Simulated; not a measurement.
# K_Al (0) in a 56-atom cell of SrAl2S4 (Cccm), part 2 of 2

Wanted: the geometry of K_Al at charge 0 in SrAl2S4 (Cccm), and the states that it brings. We take a cell of 56 host atoms with 1 Al taken out and 1 K put in.

Plane-wave PAW DFT, PBEsol; relaxation and single points of a defect supercell.

So far. Step 3 (Geometry): Among the atoms that came to bonding distance: S31–S27 2.11 Å (from 3.27).

**4. Single point**

Level of this step: plane-wave PAW DFT, PBEsol; single point of a neutral defect supercell on the structure relaxed with PBEsol.

Defect states can disperse in a cell of this size, so the energy is taken again at a 2×2×2 shifted mesh, on the relaxed structure. This run also reports how far each state near the gap is spread.

The sampling is now a 2×2×2 shifted mesh.

Input file q0.point/input.yaml:

```yaml
crystal:
  checkpoint: "../q0.relax_smeared.run"
  host: checkpoint
basis:
  ecutwfc: 420
  xc_grid: 2
hamiltonian:
  xc: pbesol
kpoints:
  mp_grid: { grid: [2, 2, 2], shift: [0.5, 0.5, 0.5] }
scf:
  occupations: { method: fermi_dirac, width: 0.01 }
  max_iter: 60
output:
  forces: true
  eigenvalues: true
  charged_corrections:
    epsilon: [5.15, 4.65, 4.64]
    static_epsilon: [9.32, 8.46, 7.92]
    defect_position: [0.618609, 0.381391, 0.619814]
  eigenstates: { localisation: true }
  populations: true
  band_densities: [{ bands: [v1, v1] }, { bands: [c1, c1] }]
  write_density: true
  write_potential: true
  volumetric_format: npy
checkpoint:
  read: "../q0.relax_smeared.run"
  write: "../q0.point.run"
  compress: false
  write_wavefunctions: false
  write_every: 100000
```

Launch:

```console
$ dft run input.yaml --threads 4 --pin off --max-ram 7536MiB --backend cpu --events-out ev --progress --plain --runs-dir out
```

Numbers of over 12 decimals in the logs are rounded to 6 here.

Output:

```text
[...]
crystal.checkpoint: the structure is that of <dir>, a `relax` run, at its step 17: its result, under pbesol at a charge of 0 e; 56 atoms read, 0 with a starting moment; crystal.structure_sha256 for this input is
[...]
Crystal: 56 atoms, lattice volume = 1277.713 Å³
Basis set: ecut = 420 eV, 24919 PW (Γ), exchange–correlation on 200×162×160 points (8 copies of the dense FFT grid, shifted against one another)
Bands: 219, of which v1, the nominal top of the filled ones, is band 163 counted from 1 (162 counted from 0)
Symmetry: 1 space group operations
[...]
k-points: 4 of 8 (time reversal used)
[...]
Stability of the state it starts from, as read at its close in the unpolarized treatment: not read negative (Ritz values of 1 − χ₀K, real part plus size of imaginary part, from 1.0 to 2.0, by its mixing steps under no symmetry)
[...]
SCF iter   6: F=-65716.975966 eV  HF=-65716.975966 eV  |F-HF|=3.07e-8  |Δ(HF+E_count)|=   2.31e-7  Δρ=9.25e-7  dr2=3.00e-8  ethr=3.07e-11  ⟨swp⟩=14.0  Hψ=7032  notcnv=0
SCF 1 converged in 6 iterations: F = -65716.975966 eV  dr2 = 3.00e-8
[...]
SCF converged after 6 iterations
Free energy (F): -65716.975966 eV
[...]
Internal energy: -65716.975966 eV  (E = F + TS)
E sigma→0 (E₀):  -65716.975966 eV
Fermi energy:    5.568077 eV
[...]
--- Forces (eV/Å), atoms counted from 1 ---
  atom   1  Sr     0.00226914    -0.00841239    -0.01602227
  atom   2  Sr     0.00681162     0.00053967    -0.01240516
  [... 1 atom left out ...]
  atom   4  Sr     0.00535287    -0.00124222    -0.01814077
  [... 3 atoms left out ...]
  atom   8  Sr     0.00986534     0.00461330     0.01068479
  [... 3 atoms left out ...]
  atom  12  K      0.00194435     0.00793867    -0.00628186
  [... 1 atom left out ...]
  atom  14  Al    -0.03249403     0.00470714    -0.00655182
  atom  15  Al     0.00355453     0.00114398     0.02066173
  [... 10 atoms left out ...]
  atom  26  S     -0.01380897    -0.00682758     0.00254759
  [... 1 atom left out ...]
  atom  28  S      0.00574213    -0.02041147     0.00179309
  [... 2 atoms left out ...]
  atom  31  S      0.03036029     0.01087658     0.01067885
  [... 16 atoms left out ...]
  atom  48  S      0.02508055     0.00019301     0.01315227
  [... 5 atoms left out ...]
  atom  54  S     -0.01837518    -0.00535556    -0.00505363
  [... 2 atoms left out ...]
  max |Σ_I F_I| component: 9.81e-5 eV/Å
--- Band table (eV) ---
[...]
[... further k-points left out ...]
--- Löwdin populations: 56 sites ---
  site symbol       q [e]
     0     Sr      8.3178
     1     Sr      8.3248
  [... 1 atom left out ...]
     3     Sr      8.3322
  [... 3 atoms left out ...]
     7     Sr      8.3310
  [... 3 atoms left out ...]
    11      K      8.2552
  [... 1 atom left out ...]
    13     Al      2.5339
    14     Al      2.4935
  [... 10 atoms left out ...]
    25      S      6.6068
  [... 1 atom left out ...]
    27      S      6.7599
  [... 2 atoms left out ...]
    30      S      6.3803
  [... 16 atoms left out ...]
    47      S      6.8211
  [... 5 atoms left out ...]
    53      S      6.8250
  [... 2 atoms left out ...]
  spilling = 0.012477 (of n_electrons = 326.000000)
--- Band densities, each state counted as filled ---
  window                                       electrons  max residual (eV)  cut levels
  bands: [v1, v1]                               2.000000             1.7e-9           0
  bands: [c1, c1]                               2.000000             2.4e-4           0
```

It took 84 s on 4 threads of Arm Neoverse V1, shared host; peak memory 4.9 GiB.

Under PBEsol at a 2×2×2 shifted mesh the largest force component on this structure is 0.04 eV/Å.

States next to the filling edge at the first k-point, on the run's own zero (eigenstates.tsv). The participation number counts the atoms that a state is spread over, of 56; bands count from 0.

```csv
spin,band,energy (eV),occupation,participation,largest share on,share
both,157,4.389,2.00,16.8,S54,0.12
both,158,4.410,2.00,15.8,S48,0.14
both,159,4.556,2.00,9.9,S48,0.21
both,160,4.622,2.00,8.9,S28,0.22
both,161,4.954,2.00,6.1,S48,0.30
both,162,5.180,2.00,4.1,S54,0.37
both,163,5.961,0.00,5.2,S31,0.30
both,164,8.408,0.00,22.7,Al16,0.11
both,165,8.473,0.00,38.5,Sr3,0.09
both,166,8.512,0.00,44.7,Sr7,0.05
both,167,8.608,0.00,46.7,Al20,0.04
```

Under PBEsol at the first k-point of a 2×2×2 shifted mesh, the highest filled state is spread over 4 of 56 atoms, and the lowest empty one, 0.78 eV above it, is spread over 5 of 56 atoms.

Löwdin populations of the atoms near the centre, and their excess over far atoms of the same element, which can also hold differences between inequivalent host sites (the log counts sites from 0):

```csv
atom,distance from the centre (Å),electrons,excess
K12,0.90,8.255,-
S28,2.32,6.760,0.203
S54,2.59,6.825,0.269
S48,2.62,6.821,0.265
Al14,2.92,2.534,0.083
S31,3.21,6.380,-0.176
Al15,3.24,2.493,0.043
Sr8,3.58,8.331,0.013
```

Smooth density of the highest filled band in the ac plane at fractional y = 0.381, through the centre, with atoms of Sr and Al and K and S within 0.45 Å of it.

Ten even steps from '0' (0.00 Å⁻³) to '9' (0.21 Å⁻³), each cell a mean:
```
00000000000012332000000000000000000000000
00000000000002475100000000000000000000000
00000000000000133100000000000000000000000
00000000000000000144100000000000000000000
00000000000000000389620000000000000000000
00000000000000000136531000000000000000000
00000000000000000001221000000000000000000
00000000000000000000000000000000000000000
00000000000000000000000000000000000000000
00000000000000000000000000000000000000000
00000000000000000000000110000000000000000
00000000000000000000000000000000000000000
00000000000000000000000000000000000000000
00000000000000000000000000000000000000000
00000000000000000000000000000000000000000
00000000000000000000000000000000000000000
00000000000000000000000000000000000000000
00000000000000000000000000000000000000000
00000000000000000000000000000000000000000
00000000000000000000000000000000000000000
00000000000000000000000000000000000000000
00000000000000000000000000000000000000000
00000000000000000000000000000000000000000
00000000000001100000000000000000000000000
```
Columns run along a (14.7 Å), rows up along c (11.9 Å). Atoms in or near the plane, at fractional coordinates: Sr at (0.89, 0.11), Sr at (0.86, 0.62), Al at (0.60, 0.13), K at (0.58, 0.57), Al at (0.13, 0.13), Al at (0.12, 0.63), S at (0.15, 0.43), S at (0.16, 0.92), S at (0.92, 0.33), S at (0.91, 0.84), S at (0.42, 0.34), S at (0.39, 0.87).

Smooth density of the lowest empty band in the ac plane at fractional y = 0.381, through the centre, with atoms of Sr and Al and K and S within 0.45 Å of it.

Ten even steps from '0' (0.000 Å⁻³) to '9' (0.054 Å⁻³), each cell a mean:
```
00000000000000000000001231011000000000000
00000000000000000000001369400000000000000
00000000000000000000000138951000000000000
00000000000000000000000012442000000000000
00000000000000000000000000111000000000000
00000000000000000000000000000000000000000
00000000000000000000000000000000000000000
00000000000000000000000000000000000000000
00000000000000000000000000000000000000000
00000000000000000000000110000000000000000
00000000000000000000000133100000000000000
00000000000000000000000001100000000000000
00000000000000000000000111100000000000000
00000000000000000000000024432100000000000
00000000000000000000000002454210000000000
00000000000000000000000000012210000000000
00000000000000000000000000000000000000000
00000000000000000000000000000000000000000
00000000000000000000000000000000000000000
00000000000000000000000000000000000000000
00000000000000000000000000000000000000000
00000000000000000000000000000000000000000
00000000000000000000000001000000000000000
00000000000000000000000001110000000000000
```
Columns run along a (14.7 Å), rows up along c (11.9 Å). Atoms in or near the plane, at fractional coordinates: Sr at (0.89, 0.11), Sr at (0.86, 0.62), Al at (0.60, 0.13), K at (0.58, 0.57), Al at (0.13, 0.13), Al at (0.12, 0.63), S at (0.15, 0.43), S at (0.16, 0.92), S at (0.92, 0.33), S at (0.91, 0.84), S at (0.42, 0.34), S at (0.39, 0.87).

Valence density in the ac plane at fractional y = 0.381, through the centre, with atoms of Sr and Al and K and S within 0.45 Å of it. It is the smooth field of the valence electrons, not physical close to the nuclei.

Ten even steps from '0' (0.0 e/Å³) to '9' (3.6 e/Å³), each cell a mean:
```
00123221000000010000000012221000000000000
00012222100000122110000012221000000011000
00001223210000122321000001222100000122210
00000011110000012232100000011100000123221
10000000000000001222100000000000000012222
21000000000000000011100000000000000001122
11000000000000000000000000000000122100001
00000000000000000000000000000000256520000
00000000000000000000001221000000156563100
00000000000000000000002686200000015666200
00011000000000000000001489620000001344200
00122210000000000000000036631000000001100
00122221000000000000000001110000000000000
00012222100000011100000000000000000011000
00001222100000012221000000000000000122210
00000011100000012222100000000000000122221
10000000000000001223210000000000000012223
21000000000000000112210000000000000001223
11000000000000000000111000000000001100011
00000000000000000000000000000000014531000
00000000000000000000000000000000015766300
00000000000000000000000000000000002655620
00011100000000000000000011000000000146641
00112210000000000000000011110000000001221
```
Columns run along a (14.7 Å), rows up along c (11.9 Å). Atoms in or near the plane, at fractional coordinates: Sr at (0.89, 0.11), Sr at (0.86, 0.62), Al at (0.60, 0.13), K at (0.58, 0.57), Al at (0.13, 0.13), Al at (0.12, 0.63), S at (0.15, 0.43), S at (0.16, 0.92), S at (0.92, 0.33), S at (0.91, 0.84), S at (0.42, 0.34), S at (0.39, 0.87).

**5. A twin run**

The first relaxation is repeated from undisplaced atoms, with a change in its input.

Input file q0.try0/input.yaml:

```yaml
crystal:
  lattice:
    - [0.0, 10.36681709, 10.41477452]
    - [5.91708563, 0.0, 10.41477452]
    - [5.91708563, 10.36681709, 0.0]
  atoms:
    - { symbol: Sr, position: [0.375, 0.875, 0.125] }
    - { symbol: Sr, position: [0.375, 0.875, 0.625] }
[... 1 atom line left out ...]
    - { symbol: Sr, position: [0.875, 0.375, 0.625] }
[... 3 atom lines left out ...]
    - { symbol: Sr, position: [0.625, 0.125, 0.875] }
[... 3 atom lines left out ...]
    - { symbol: Al, position: [0.61860939, 0.38139061, 0.61981368] }
[... 1 atom line left out ...]
    - { symbol: Al, position: [0.38139061, 0.61860939, 0.88018632] }
    - { symbol: Al, position: [0.88139061, 0.11860939, 0.38018632] }
[... 10 atom lines left out ...]
    - { symbol: S, position: [0.32363615, 0.67636385, 0.59106717] }
[... 1 atom line left out ...]
    - { symbol: S, position: [0.82363615, 0.17636385, 0.59106717] }
[... 2 atom lines left out ...]
    - { symbol: S, position: [0.67636385, 0.32363615, 0.40893283] }
[... 11 atom lines left out ...]
    - { symbol: S, position: [0.91743096, 0.41743096, 0.33256904] }
[... 4 atom lines left out ...]
    - { symbol: S, position: [0.58256904, 0.58256904, 0.66743096] }
[... 3 atom lines left out ...]
    - { symbol: S, position: [0.58256904, 0.08256904, 0.66743096] }
[... 1 atom line left out ...]
    - { symbol: S, position: [0.41743096, 0.41743096, 0.83256904] }
[... 1 atom line left out ...]
    - { symbol: S, position: [0.91743096, 0.91743096, 0.83256904] }
  supercell: [1, 1, 1]
  defects: [{ substitution: { at: 11, symbol: K } }]
basis:
  ecutwfc: 420
  xc_grid: 2
hamiltonian:
  xc: pbesol
kpoints:
  mp_grid: { grid: [1, 1, 1], shift: [0.25, 0.25, 0.25] }
scf:
  occupations: { method: fermi_dirac, width: 0.01 }
  max_iter: 60
output:
  forces: true
  charged_corrections:
    epsilon: [5.15, 4.65, 4.64]
    static_epsilon: [9.32, 8.46, 7.92]
    defect_position: [0.618609, 0.381391, 0.619814]
relax:
  f_tol: 0.02
  max_steps: 40
  escape_saddle: false
```

Output:

```text
[...]
Crystal: 56 atoms, lattice volume = 1277.713 Å³
Basis set: ecut = 420 eV, 24919 PW (Γ), exchange–correlation on 200×162×160 points (8 copies of the dense FFT grid, shifted against one another)
Bands: 219, of which v1, the nominal top of the filled ones, is band 163 counted from 1 (162 counted from 0)
Symmetry: 1 space group operations
k-points: 1
[...]
SCF iter   1: F=—  HF=-65712.494199 eV  |F-HF|=—  |Δ(HF+E_count)|=         —  Δρ=7.45e-3  dr2=2.30e0  ethr=1.77e-3  ⟨swp⟩=9.0  Hψ=1166  notcnv=0  defer=42
[...]
SCF iter  19: F=-65711.903116 eV  HF=-65711.903122 eV  |F-HF|=5.57e-6  |Δ(HF+E_count)|=   1.79e-6  Δρ=1.35e-5  dr2=6.37e-6  ethr=3.07e-9  ⟨swp⟩=3.0  Hψ=558  notcnv=0
SCF 1 converged in 19 iterations: F = -65711.903116 eV  dr2 = 6.37e-6
[...]
relax step   1: F+E_penalty+E_count = -65711.90311630 eV  Δ(F+E_penalty+E_count) = +0.000e0 eV  max|allowed force component| = 3.681e0 eV/Å  Δτ_max = 0.0000 Å  (19 SCF iters, dr2 threshold 1.00e-5 eV, accepted)
[...]
relax step   2: F+E_penalty+E_count = -65714.34998202 eV  Δ(F+E_penalty+E_count) = -2.447e0 eV  max|allowed force component| = 2.157e0 eV/Å  Δτ_max = 0.1949 Å  (9 SCF iters, dr2 threshold 1.00e-4 eV, accepted)
[...]
relax step   5: F+E_penalty+E_count = -65716.36830500 eV  Δ(F+E_penalty+E_count) = -2.595e-1 eV  max|allowed force component| = 4.080e-1 eV/Å  Δτ_max = 0.2000 Å  (15 SCF iters, dr2 threshold 6.87e-5 eV, accepted)
[...]
relax step  10: F+E_penalty+E_count = -65716.91056977 eV  Δ(F+E_penalty+E_count) = -1.503e-2 eV  max|allowed force component| = 1.235e-1 eV/Å  Δτ_max = 0.0352 Å  (4 SCF iters, dr2 threshold 2.06e-5 eV, accepted)
[...]
relax step  12: F+E_penalty+E_count = -65716.91397764 eV  Δ(F+E_penalty+E_count) = -8.263e-7 eV  max|allowed force component| = 1.851e-2 eV/Å  Δτ_max = 0.0000 Å  (3 SCF iters, accepted)
[...]
SCF converged after 3 iterations
Free energy (F): -65716.913978 eV
[...]
Internal energy: -65716.913978 eV  (E = F + TS)
E sigma→0 (E₀):  -65716.913978 eV
Fermi energy:    5.549701 eV
[...]
--- Forces (eV/Å), atoms counted from 1 ---
  atom   1  Sr    -0.00054272     0.00212221     0.00205926
  atom   2  Sr    -0.01058967    -0.00257578    -0.00275968
  [... 1 atom left out ...]
  atom   4  Sr     0.00060702     0.00236396     0.00376804
  [... 3 atoms left out ...]
  atom   8  Sr     0.00257312     0.00153024    -0.00554129
  [... 3 atoms left out ...]
  atom  12  K      0.00417157     0.00784820    -0.00811083
  [... 1 atom left out ...]
  atom  14  Al     0.00155404    -0.00972254     0.00167412
  atom  15  Al    -0.01351121     0.01850441     0.00343408
  [... 10 atoms left out ...]
  atom  26  S      0.00017708     0.00410198     0.00177093
  [... 1 atom left out ...]
  atom  28  S      0.01399333     0.00654054    -0.00094290
  [... 2 atoms left out ...]
  atom  31  S      0.01514724     0.00355117    -0.00160717
  [... 16 atoms left out ...]
  atom  48  S     -0.01287864    -0.01692597    -0.01052247
  [... 5 atoms left out ...]
  atom  54  S      0.00055960    -0.00063163     0.00706838
  [... 2 atoms left out ...]
  max |Σ_I F_I| component: 5.94e-5 eV/Å
--- Band table (eV) ---
[...]
--- Relaxed structure (12 steps of the walk, 12 accepted, 0 SCFs on fresh bases) ---
  F+E_penalty+E_count = -65716.91397764 eV   max|allowed force component| = 1.851e-2 eV/Å
  atoms:
    - { symbol: Sr, position: [0.379387, 0.874214, 0.121110] }
    - { symbol: Sr, position: [0.373694, 0.873694, 0.640380] }
    [... 1 atom left out ...]
    - { symbol: Sr, position: [0.863595, 0.378505, 0.623245] }
    [... 3 atoms left out ...]
    - { symbol: Sr, position: [0.621306, 0.137801, 0.862688] }
    [... 3 atoms left out ...]
    - { symbol: K, position: [0.587847, 0.427788, 0.564892] }
    [... 1 atom left out ...]
    - { symbol: Al, position: [0.391879, 0.607263, 0.883668] }
    - { symbol: Al, position: [0.912087, 0.086913, 0.373521] }
    [... 10 atoms left out ...]
    - { symbol: S, position: [0.318835, 0.681598, 0.594403] }
    [... 1 atom left out ...]
    - { symbol: S, position: [0.829865, 0.170888, 0.581400] }
    [... 2 atoms left out ...]
    - { symbol: S, position: [0.742566, 0.254541, 0.312446] }
    [... 16 atoms left out ...]
    - { symbol: S, position: [0.573865, 0.610462, 0.697555] }
    [... 5 atoms left out ...]
    - { symbol: S, position: [0.396489, 0.424387, 0.866134] }
    [... 2 atoms left out ...]
```

Wall time 2.5 min (4 threads); peak memory 1.9 GiB.

The change under test: symmetric start. Keys that steer the run, such as step limits, occupations and the start, can differ too, as the input shows.

Relaxation path:

```csv
step,energy less that of the first step (eV),largest force component (eV/Å)
1,0.0000,3.6813
2,-2.4469,2.1570
3,-3.6561,1.0497
4,-4.2057,0.5385
5,-4.4652,0.4080
6,-4.7408,0.4795
7,-4.9018,1.1208
8,-4.9554,0.6600
9,-4.9924,0.3076
10,-5.0075,0.1235
11,-5.0109,0.0186
12,-5.0109,0.0185
```

The atoms that moved most (Å):

```csv
atom,dx,dy,dz,length
S31,-0.980,-0.314,-0.030,1.029
K12,-0.050,-0.888,0.163,0.904
S48,0.343,0.222,0.200,0.455
Al15,-0.227,0.249,-0.010,0.337
S54,0.240,0.131,-0.146,0.310
Sr7,-0.100,-0.005,-0.251,0.271
Sr3,-0.109,-0.008,0.227,0.252
S27,0.227,0.019,0.025,0.229
```

With the change (symmetric start) the relaxation ends 0.003 eV above the first, level with it.

From the caveats of place-levels on the PBEsol run of this state at a 2×2×2 shifted mesh, each cut to its opening words:

- charge 0: its displacements don't fall off away from the defect: farther atoms stand 0.049 Å off the host's places

The relaxation ends 89 meV an atom lower, with a largest force component of 0.019 eV/Å.

**6. Summary of results**

| Property | Result |
| --- | --- |
| charge | 0 |
| total moment | none, the run has no spin polarisation |
| energy gained in the first finished relaxation of this state as set up | 5.45 eV, from the randomly displaced start |
| largest displacement from the ideal sites | 1.05 Å |
| neighbours of K12 | S 2.73, S 2.86, S 2.89, S 3.00, S 3.04, Al 3.22 Å |
| move of K12 off its site | 0.90 Å |
| highest filled state at the first k-point | spread over 4 of 56 atoms |
| lowest empty state at the first k-point | 0.78 eV above it, spread over 5 of 56 atoms |

In words: At charge 0 the cell relaxes by 5.45 eV from its start (a figure that depends in part on that start) in its first finished relaxation; after the last one (PBEsol) atoms stand up to 1.05 Å from the ideal sites; at the first k-point the highest filled state is spread over 4 of 56 atoms and the lowest empty one lies 0.78 eV above it. place-levels (PBEsol) holds charge 0 at 0 μB (lowest) and 2 μB (0.27 eV over the lowest), and puts (0/−1) at 1.02 eV above the valence top, with a gap of 3.80 eV. The energy fell by 5.449 eV from the randomly displaced start; against the sites as typed, S31 ends farthest off, by 1.05 Å, once the mean shift is taken out. K12 ends 0.90 Å from where it was put, so the defect's name tells the start alone. With the change (symmetric start) the relaxation ends 0.003 eV above the first, level with it. Fixed occupations did not converge here, and a width of 0.01 eV did. Keep in mind: PBEsol makes the gap too small and tends to spread out bound carriers.

[Logs are printed without paths, hosts, clocks, repeated set-up lines and the standing remarks that a program may print on its own settings, such as how far it seeks lower states.]

[Hosts, paths, dates, database ids (printed as entryN), source tags and the programs' standing remarks are cut or masked in the printed files.]

[A defect's name tells the site on which it was built; relaxed atoms can leave that site.]

[For some hosts the program warned that the k-mesh of the response run may be too coarse for force constants and the static dielectric constant; such warnings are not shown here.]
